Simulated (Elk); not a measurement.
## VS2: forms of DFT+U

One order of VS2 is run under several DFT+U schemes. What changes?

Main program and level: Elk 11.2.3 (patched build); LDA (Perdew-Wang); all-electron APW+lo, Dirac cores, scalar-relativistic bands with second-variational spin-orbit coupling.

## 1. The starting structure

It takes space group P-3m1 (No. 164, trigonal). Conventional cell: a = 3.270 Å, b = 3.270 Å, c = 5.933 Å, α = 90.00°, β = 90.00°, γ = 120.00°. V has 6 S at 2.36 Å nearest. Nearest to S lie 3 V at 2.36 Å. Farther neighbours and most contacts between anions are not listed.

The cell comes from a database of computed structures and need not be the stable phase.

## 2. No U

The run without a Hubbard term is the reference.

The last three numbers of an atom's line are a seed field in its sphere. It points against the wanted moment and shrinks by the factor reducebf each loop.

elk.in

```
tasks
  0
  15

xctype
  3

rgkmax
  7.0

nempty
  12

swidth
  0.002

reducebf
  0.6

epsengy
  1e-05

maxscl
  100

lmaxi
  3

spinorb
  .true.

cmagz
  .true.

spinpol
  .true.

sppath
  './'

avec
  6.17877179919 0.00000000000 0.00000000000
  -3.08938589969 5.35097334231 0.00000000000
  0.00000000000 0.00000000000 11.21188072305

atoms
  2
  'V.in'
  1
  0.0000000000 0.0000000000 0.0000000000   0.000000 0.000000 -0.150000
  'S.in'
  2
  0.6666666700 0.3333333300 0.7606233300   0.000000 0.000000 0.000000
  0.3333333300 0.6666666700 0.2393766700   0.000000 0.000000 0.000000

ngridk
  8 8 4
```

On the command line:

```bash
$ OMP_NUM_THREADS=4 elk
```

Numbers of over 12 decimals in the logs are rounded to 6 here.

The log of the run:

```text
Warning(gndstate): core states of species 2 leak from the muffin-tin :   0.1211703812E-03
Warning(chksvso): spin-orbit splittings by the second variation are low [figures from our tests cut]: local-orbitals by j (lorbdm 7 and 8, zora) mend levels alone

--- INFO.OUT ---
┌─────────────────────────┐
│ Elk code version 11.2.3 │
└─────────────────────────┘

All units are atomic (Hartree, Bohr, etc.)

┌─────────────────────────────────────────────────┐
│ Ground-state run starting from atomic densities │
└─────────────────────────────────────────────────┘

Lattice vectors :
   6.178771799       0.000000000       0.000000000
  -3.089385900       5.350973342       0.000000000
   0.000000000       0.000000000       11.21188072

Species : 1 (V)
 parameters loaded from : V.in
 name : vanadium
 nuclear charge    :   -23.00000000
 electronic charge :    23.00000000
 atomic mass :    92860.67382
 muffin-tin radius :    2.303047876
 number of radial points in muffin-tin :    497
 inner part over the whole radius :   0.9732701440E-02
 number on inner part of muffin-tin    :    349
 approximate nuclear radius :   0.6897515165E-04
 number of mesh points to nuclear radius :    164
 atomic positions (lattice), magnetic fields (Cartesian) :
  1 :   0.00000000  0.00000000  0.00000000    0.00000000  0.00000000 -0.15000000

Species : 2 (S)
 parameters loaded from : S.in
 name : sulphur
 nuclear charge    :   -16.00000000
 electronic charge :    16.00000000
 atomic mass :    58450.91931
 muffin-tin radius :    2.111127220
 number of radial points in muffin-tin :    397
 inner part over the whole radius :   0.9823342184E-02
 number on inner part of muffin-tin    :    277
 approximate nuclear radius :   0.6195814986E-04
 number of mesh points to nuclear radius :    126
 atomic positions (lattice), magnetic fields (Cartesian) :
  1 :  -0.33333333  0.33333333 -0.23937667    0.00000000  0.00000000  0.00000000
  2 :   0.33333333 -0.33333333  0.23937667    0.00000000  0.00000000  0.00000000

Total number of atoms per unit cell :    3
Total muffin-tin volume :    129.9924982
 ratio of muffin-tin to unit cell volume :   0.3506750585

Spin treatment :
 spin-polarised
 spin-orbit coupling
 global magnetic field (Cartesian) :    0.000000000       0.000000000       0.000000000
 collinear magnetisation in z-direction

Number of Bravais lattice symmetries :   24
Number of crystal symmetries         :    6
Crystal has inversion symmetry
Real symmetric eigensolver will be used

k-point grid :      8     8     4
k-point offset :    0.000000000       0.000000000       0.000000000
k-point set is reduced with full crystal symmetry group
Total number of k-points :       46

Muffin-tin radius times maximum |G+k| :    7.000000000
 using average radius
Maximum |G+k| for APW functions       :    3.218241698
Maximum (1/2)|G+k|²                   :    5.178539812
Maximum |G| for potential and density :    12.00000000
Constant for pseudocharge density :    7
 order of it for each species :   14  14
 order of it for pair densities of each species (exact exchange by exxq0 0: 14) :   11   9
Radial integration step length :    1

G-vector grid sizes :     24    24    45
Number of G-vectors :    10837

Maximum angular momentum used for
 APW functions            :    8
 outer part of muffin-tin :    6
 inner part of muffin-tin :    3

Number of empty states         :     36
Total number of valence states :     98
Total number of core states    :     30

Third-order local-orbitals added for an l without core states : T
Total number of local-orbitals :     28

Exchange-correlation functional :      3     0     0
 Perdew-Wang/Ceperley-Alder, Phys. Rev. B 45, 13244 (1992)
 gradient requirement :    0
 local density approximation (LDA)

Smearing type :    3
 Fermi-Dirac
Smearing width :   0.2000000000E-02
Effective electronic temperature (K) :    631.5500496

Mixing type :    3
 Broyden mixing, J. Phys. A: Math. Gen. 17, L317 (1984)

Kohn-Sham potential initialised from atomic data

┌──────────────────────────────┐
│ Self-consistent loop started │
└──────────────────────────────┘

┌─────────────────┐
│ Loop number : 1 │
└─────────────────┘

Energies :
 Fermi                       :     0.93854164820227E-01
 sum of occupied eigenvalues :     -1004.8089720452
 electron kinetic            :      1753.4684312462
 core electron kinetic       :      1644.1999620722
 Coulomb                     :     -3405.3425945345
 Coulomb potential           :     -2633.1739720329
 nuclear-nuclear             :     -253.74713033852
 electron-nuclear            :     -3676.8002074863
 Hartree                     :      525.20474329029
 Madelung                    :     -2088.7556085180
 xc potential                :     -125.06089434011
 xc effective B-field        :    -0.23458918782274E-01
 external B-field            :      0.000000
 exchange                    :     -87.780147852983
 correlation                 :     -4.398112
 electron entropic           :    -0.29052931413202E-03
 total energy                :     -1744.0527137165
 (external B-field energy excluded from total)

Density of states at Fermi energy :    19.47342613
 (states/Hartree/unit cell)

Estimated indirect band gap :   0.5202991188E-03
 from k-point 39 to k-point 1
Estimated direct band gap   :   0.1971429329E-02
 at k-point 1

Charges :
 core                        :    30.00000000
 valence                     :    25.00000000
 interstitial                :    5.048851669
 muffin-tins (core leakage)
  species : 1 (V)
   atom 1                    :    21.22636086     ( -0.3519545700E-05)
  species : 2 (S)
   atom 1                    :    14.36239374     (  0.1234300685E-03)
   atom 2                    :    14.36239374     (  0.1234300685E-03)
 total in muffin-tins        :    49.95114833
 total calculated charge     :    54.99898652
 total charge                :    55.00000000
 error                       :   0.1013482247E-02

Moments :
 interstitial                :   0.6667168297E-01
 muffin-tins
  species : 1 (V)
   atom 1                    :    1.105311980
  species : 2 (S)
   atom 1                    :  -0.8814345521E-01
   atom 2                    :  -0.8814345521E-01
 total in muffin-tins        :   0.9290250697
 total moment                :   0.9956967527

[... earlier loops left out ...]

┌──────────────────┐
│ Loop number : 21 │
└──────────────────┘

Energies :
 Fermi                       :     0.198006
 sum of occupied eigenvalues :     -999.66429046045
 electron kinetic            :      1755.4471883873
 core electron kinetic       :      1644.4078756615
 Coulomb                     :     -3406.6960415661
 Coulomb potential           :     -2633.0914395765
 nuclear-nuclear             :     -253.74713033852
 electron-nuclear            :     -3679.6114521718
 Hartree                     :      526.66254094423
 Madelung                    :     -2090.1503217778
 xc potential                :     -122.01752370028
 xc effective B-field        :    -0.25155243446160E-02
 external B-field            :      0.000000
 exchange                    :     -87.866628025198
 correlation                 :     -4.402493
 electron entropic           :    -0.91531280490960E-03
 total energy                :     -1743.5188890684
 (external B-field energy excluded from total)

Density of states at Fermi energy :    72.00155712
 (states/Hartree/unit cell)

Estimated indirect band gap :   0.9198546703E-03
 from k-point 22 to k-point 30
Estimated direct band gap   :   0.5730478516E-02
 at k-point 35

Charges :
 core                        :    30.00000000
 valence                     :    25.00000000
 interstitial                :    5.090768070
 muffin-tins (core leakage)
  species : 1 (V)
   atom 1                    :    21.43133858     ( -0.3519561268E-05)
  species : 2 (S)
   atom 1                    :    14.23894668     (  0.1211703812E-03)
   atom 2                    :    14.23894668     (  0.1211703812E-03)
 total in muffin-tins        :    49.90923193
 total calculated charge     :    54.99907842
 total charge                :    55.00000000
 error                       :   0.9215782529E-03

Moments :
 interstitial                :   0.4580336668E-01
 muffin-tins
  species : 1 (V)
   atom 1                    :   0.3568973700
  species : 2 (S)
   atom 1                    :  -0.5748283907E-02
   atom 2                    :  -0.5748283907E-02
 total in muffin-tins        :   0.3454008022
 total moment                :   0.3912041688

┌──────────────────────────────┐
│ Self-consistent loop stopped │
└──────────────────────────────┘

Warning : core states of species 2 leak from the muffin-tin :   0.1211703812E-03

Wrote STATE.OUT
```

Elapsed: 57 s, on 4 threads of Arm Neoverse V1, shared host; peak memory 0.17 GiB.

Spin moment in the muffin-tin sphere by atom:

```
atom  spin moment in the muffin-tin sphere (μB)
  V1                                      0.357
  S2                                     -0.006
  S3                                     -0.006
```

This step gave:

* density of states at the Fermi level: 2.646 states/eV/cell
* moment between the spheres: 0.04580 μB
* magnetization: 0.3912 μB
* final state: ferromagnetic

After 21 cycles the largest moment stands at 0.357 μB.

Orbital moment <L> in the sphere by atom:

```
atom  x (μB)  y (μB)   z (μB)    size
  V1  0.0000  0.0000  -0.0048  0.0048
  S2  0.0000  0.0000  -0.0002  0.0002
  S3  0.0000  0.0000  -0.0002  0.0002
```

## 3. U = 3.20 eV, J = 0.90 eV on V d (fully localised)

Fully localised double counting pushes orbitals towards full or empty, which suits localised shells.

Changes to elk.in since step 2:

```diff
@@ -37,2 +37,5 @@
 
+tmwrite
+  .true.
+
 sppath
@@ -57 +60,5 @@
   8 8 4
+
+dft+u
+  1 1
+  1 2 0.117598 0.033074
```

On the command line:

```bash
$ OMP_NUM_THREADS=4 elk
```

The log of the run:

```text
Warning(gndstate): core states of species 2 leak from the muffin-tin :   0.1216066296E-03
Warning(gndstate): forces or DFT+U at lmaxo under 8 : 6
  [figures from our tests cut]: type lmaxo 8 and lmaxapw 10
Warning(chksvso): spin-orbit splittings by the second variation are low [figures from our tests cut]: local-orbitals by j (lorbdm 7 and 8, zora) mend levels alone

--- INFO.OUT ---
┌─────────────────────────┐
│ Elk code version 11.2.3 │
└─────────────────────────┘

All units are atomic (Hartree, Bohr, etc.)

┌─────────────────────────────────────────────────┐
│ Ground-state run starting from atomic densities │
└─────────────────────────────────────────────────┘

Lattice vectors :
   6.178771799       0.000000000       0.000000000
  -3.089385900       5.350973342       0.000000000
   0.000000000       0.000000000       11.21188072

Species : 1 (V)
 muffin-tin radius :    2.303047876
 atomic positions (lattice), magnetic fields (Cartesian) :
  1 :   0.00000000  0.00000000  0.00000000    0.00000000  0.00000000 -0.15000000

Species : 2 (S)
 muffin-tin radius :    2.111127220
 atomic positions (lattice), magnetic fields (Cartesian) :
  1 :  -0.33333333  0.33333333 -0.23937667    0.00000000  0.00000000  0.00000000
  2 :   0.33333333 -0.33333333  0.23937667    0.00000000  0.00000000  0.00000000

Total number of atoms per unit cell :    3
Total muffin-tin volume :    129.9924982
 ratio of muffin-tin to unit cell volume :   0.3506750585

Spin treatment :
 spin-polarised
 spin-orbit coupling
 global magnetic field (Cartesian) :    0.000000000       0.000000000       0.000000000
 collinear magnetisation in z-direction

Number of Bravais lattice symmetries :   24
Number of crystal symmetries         :    6
Crystal has inversion symmetry
Real symmetric eigensolver will be used

k-point grid :      8     8     4
k-point offset :    0.000000000       0.000000000       0.000000000
k-point set is reduced with full crystal symmetry group
Total number of k-points :       46

Muffin-tin radius times maximum |G+k| :    7.000000000
 using average radius
Maximum |G+k| for APW functions       :    3.218241698
Maximum (1/2)|G+k|²                   :    5.178539812
Maximum |G| for potential and density :    12.00000000
Constant for pseudocharge density :    7
 order of it for each species :   14  14
 order of it for pair densities of each species (exact exchange by exxq0 0: 14) :   11   9
Radial integration step length :    1

G-vector grid sizes :     24    24    45
Number of G-vectors :    10837

Maximum angular momentum used for
 APW functions            :    8
 outer part of muffin-tin :    6

Number of empty states         :     36
Total number of valence states :     98
Total number of core states    :     30

Third-order local-orbitals added for an l without core states : T
Total number of local-orbitals :     28

Exchange-correlation functional :      3     0     0
 Perdew-Wang/Ceperley-Alder, Phys. Rev. B 45, 13244 (1992)
 gradient requirement :    0
 local density approximation (LDA)

DFT+U calculation
 fully localised limit (FLL)
 see Phys. Rev. B 52, R5467 (1995)
 species : 1 (V), l = 2, U =   0.11759800, J =   0.03307400

Smearing type :    3
 Fermi-Dirac
Smearing width :   0.2000000000E-02
Effective electronic temperature (K) :    631.5500496

Mixing type :    3
 Broyden mixing, J. Phys. A: Math. Gen. 17, L317 (1984)

Kohn-Sham potential initialised from atomic data

┌──────────────────────────────┐
│ Self-consistent loop started │
└──────────────────────────────┘

[... earlier loops left out ...]

┌──────────────────┐
│ Loop number : 73 │
└──────────────────┘

Energies :
 Fermi                       :     0.201993
 sum of occupied eigenvalues :     -999.64053536058
 electron kinetic            :      1755.5894516652
 core electron kinetic       :      1644.3698041917
 Coulomb                     :     -3406.7853015803
 Coulomb potential           :     -2633.1845667783
 nuclear-nuclear             :     -253.74713033852
 electron-nuclear            :     -3679.6895478895
 Hartree                     :      526.65137664767
 Madelung                    :     -2090.1930181912
 xc potential                :     -122.02015098939
 xc effective B-field        :    -0.25269204352287E-01
 external B-field            :      0.000000
 exchange                    :     -87.887384791474
 correlation                 :     -4.400284
 DFT+U                       :     0.46334032336334E-01
 electron entropic           :    -0.47512849972025E-03
 total energy                :     -1743.4376602696
 (external B-field energy excluded from total)

Density of states at Fermi energy :    33.71435605
 (states/Hartree/unit cell)

Estimated indirect band gap :   0.9733971778E-03
 from k-point 35 to k-point 5
Estimated direct band gap   :   0.2046334921E-02
 at k-point 39

Charges :
 core                        :    30.00000000
 valence                     :    25.00000000
 interstitial                :    5.082132877
 muffin-tins (core leakage)
  species : 1 (V)
   atom 1                    :    21.40384361     ( -0.3519562009E-05)
  species : 2 (S)
   atom 1                    :    14.25701176     (  0.1216066296E-03)
   atom 2                    :    14.25701176     (  0.1216066296E-03)
 total in muffin-tins        :    49.91786712
 total calculated charge     :    54.99904923
 total charge                :    55.00000000
 error                       :   0.9507736317E-03

Moments :
 interstitial                :   0.9368822517E-01
 muffin-tins
  species : 1 (V)
   atom 1                    :    1.097472177
  species : 2 (S)
   atom 1                    :  -0.8475631207E-01
   atom 2                    :  -0.8475631207E-01
 total in muffin-tins        :   0.9279595525
 total moment                :    1.021647778

┌──────────────────────────────┐
│ Self-consistent loop stopped │
└──────────────────────────────┘

Warning : core states of species 2 leak from the muffin-tin :   0.1216066296E-03

Warning : forces or DFT+U at lmaxo under 8 : 6

Wrote STATE.OUT
```

Wall time 3.8 min (4 threads); peak memory 0.17 GiB; 14 min of CPU time.

Spin moment in the muffin-tin sphere by atom:

```
atom  spin moment in the muffin-tin sphere (μB)
  V1                                       1.10
  S2                                      -0.08
  S3                                      -0.08
```

Read from the output:

```
density of states at the Fermi level : 1.239 states/eV/cell
moment between the spheres           : 0.09369 μB
magnetization                        : 1.022 μB
final state                          : ferromagnetic
```

The largest spin moment is +0.74 μB from that of the first run.

Orbital moment <L> in the sphere by atom:

```
atom  x (μB)  y (μB)  z (μB)   size
  V1   0.000   0.000  -0.229  0.229
  S2   0.000   0.000  -0.006  0.006
  S3   0.000   0.000  -0.006  0.006
```

FDU.OUT:

```text

   1   2 : species, l
  0.1175980000     : F^(0)
  0.2849452308     : F^(2)
  0.1780907692     : F^(4)
  0.1175980000     : U
  0.3307400000E-01 : J
```

In eV, for the first corrected species: U = 3.20, J = 0.90.

Tensor moments of the density matrix of the first corrected atom (TENSMOM.OUT, the program's normalisation), largest first:

```
k  p  r  magnitude  energy (Ha)
0  0  0      2.849       0.0259
0  1  1      1.088     -0.00501
4  0  4     0.6018     -0.00153
4  1  4     0.5504     -0.00214
4  1  5     0.4831     -0.00165
4  1  3     0.3749      -9.9e-4
3  0  3     0.2136      -1.5e-4
1  0  1     0.1626      -1.6e-4
1  1  0     0.1450      -1.3e-4
3  1  3     0.1369      -6.3e-5
```

Here k is the rank of the orbital part, p = 1 marks spin, 000 is the shell's charge, 011 its spin, 101 its orbital moment and 110 the spin–orbit term.

## 4. U = 3.20 eV on V d (fully localised)

The same form with other values shows how far the result hangs on them.

Changes to elk.in since step 3:

```diff
@@ -63,2 +63,2 @@
   1 1
-  1 2 0.117598 0.033074
+  1 2 0.117598 0.000000
```

On the command line:

```bash
$ OMP_NUM_THREADS=4 elk
```

The log of the run:

```text
Warning(gndstate): core states of species 2 leak from the muffin-tin :   0.1218017523E-03
Warning(gndstate): forces or DFT+U at lmaxo under 8 : 6
  [figures from our tests cut]: type lmaxo 8 and lmaxapw 10
Warning(chksvso): spin-orbit splittings by the second variation are low [figures from our tests cut]: local-orbitals by j (lorbdm 7 and 8, zora) mend levels alone

--- INFO.OUT ---
┌─────────────────────────┐
│ Elk code version 11.2.3 │
└─────────────────────────┘

All units are atomic (Hartree, Bohr, etc.)

[...]
error                       :   0.9866994262E-03

Moments :
 interstitial                :   0.7217825016E-01
 muffin-tins
  species : 1 (V)
   atom 1                    :    1.179206686
  species : 2 (S)
   atom 1                    :  -0.9991388337E-01
   atom 2                    :  -0.9991388337E-01
 total in muffin-tins        :   0.9793789190
 total moment                :    1.051557169

┌──────────────────────────────┐
│ Self-consistent loop stopped │
└──────────────────────────────┘

Warning : core states of species 2 leak from the muffin-tin :   0.1218017523E-03

Warning : forces or DFT+U at lmaxo under 8 : 6

Wrote STATE.OUT

[key lines of the parts left out:]
total energy                :     -1743.4071503112
```

It took 1.8 min on 4 threads; peak memory 0.17 GiB; 6.9 min of CPU time.

Read from the output:

```yaml
density_of_states_at_the_fermi_level: 0.5097 states/eV/cell
moment_between_the_spheres: 0.07218 μB
magnetization: 1.052 μB
final_state: ferromagnetic
largest_moment: 1.179 μB
```

The largest spin moment is +0.82 μB from that of the first run.

(Part 1 of 2 ends here.)

[Logs and program files are shortened in this print: banners, set-up blocks, solver, clock and traceback lines can be left out without a mark of their own.]

[Logs are printed without paths, hosts, clocks, repeated set-up lines and the standing remarks that a program may print on its own settings, such as how far it seeks lower states.]

[Hosts, paths, dates, database ids (printed as entryN), source tags and the programs' standing remarks are cut or masked in the printed files.]

[Where a cell is said to come from a database of computed structures, the database is the Materials Project.]
